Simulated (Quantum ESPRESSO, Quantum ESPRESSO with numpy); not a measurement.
# GaN: electron conductivity mass against V/V0, fitted and tested on a withheld row

The database entry behind the starting cell differs from later determinations by our own check (about 0.3 % short, ideal inner coordinate), so it need not match the best structure at ambient conditions.

System: GaN, 2 Ga and 2 N in the cell, space group P6_3mc. Cell as run: a = 3.181, b = 3.181, c = 5.182 Å, angles 90.0, 90.0, 120.0°, 4 atoms. From the study “GaN: band edges against volume”.

Method: DFT PBEsol, scalar-relativistic, plane waves, GBRV ultrasoft pseudopotentials (Quantum ESPRESSO 7.5). Settings shared by all rows: cutoff 45 Ry, 9×9×4 k-mesh. A parabola through the 5 volumes nearest rest with the conduction minimum at Γ gives dE_g/dlnV = -6.56 eV at V/V0 = 1, and the pressures give a bulk modulus of 192 GPa there, so the gap moves by 34 meV/GPa. Semilocal functionals usually give gaps that are too small, and light masses that are too light along with them. Spin–orbit coupling is left out, which can shift and split bands of the heavier elements.

Results; the value marked ? is withheld:

| V/V0 | electron conductivity mass (m_e) |
| --- | --- |
| 0.88 | 0.230 |
| 0.91 | 0.215 |
| 0.94 | 0.199 |
| 0.96 | 0.189 |
| 0.98 | 0.179 |
| 1 | 0.169 |
| 1.02 | ? |
| 1.04 | 0.150 |
| 1.06 | 0.140 |

Choose a law, fit it, and give the withheld electron conductivity mass (V/V0 = 1.02).

**Law.** The mass of a Γ valley follows the gap, which moves smoothly with u = ln(V/V0), so a parabola in u serves. In symbols, m* = c0 + c1 u + c2 u², with electron conductivity mass in m_e.

**Fit.** Least squares on 8 rows gives c0 = 0.16916, c1 = -0.49171 and c2 = -0.11088.

```
V/V0  computed     fit  computed − fit
0.88     0.230  0.2302         -0.0002
0.91     0.215  0.2145          0.0005
0.94     0.199  0.1992         -0.0002
0.96     0.189  0.1890          0.0000
0.98     0.179  0.1790          0.0000
   1     0.169  0.1692         -0.0002
1.04     0.150  0.1497          0.0003
1.06     0.140  0.1401         -0.0001
```

At V0 the mass is 0.169 mₑ and changes by -2.9 % for each per cent of volume.

**Prediction.** At V/V0 = 1.02 the law predicts 0.1594 m_e. The computed value is 0.159 m_e, within one unit of its last digit of the prediction. The row lies between fitted rows, so this is an interpolation. The miss is of the size of the rounding of the printed values.

Wall times in the study that this comes from, which may hold more runs than are used here (Quantum ESPRESSO's pw.x, PBEsol, GaN, 4 atoms, cutoff 45 Ry), all on 4 MPI ranks of Arm Neoverse V1, shared host:

| run | k-mesh | dense mesh | runs | wall time |
| --- | --- | --- | --- | --- |
| SCF | 6×6×4 | – | 1 | 6 s |
| cell relaxation | 9×9×4 | – | 10 | 21 to 49 s each |
| SCF | 9×9×4 | – | 1 | 11 s |
| states at fixed density | 18×18×8 | 18×18×8 | 9 | 25 s to 3.1 min each |
| bands at fixed density | – | – | 18 | 10 to 16 s each |

Each time is that of one step. Some steps read the files of earlier runs, which need not all be listed here.

[Launcher and loader lines and one remark on files are left out of these logs.]

[Logs are printed without paths, hosts, clocks, repeated set-up lines and the standing remarks that a program may print on its own settings, such as how far it seeks lower states.]

[Hosts, paths, dates, database ids (printed as entryN), source tags and the programs' standing remarks are cut or masked in the printed files.]
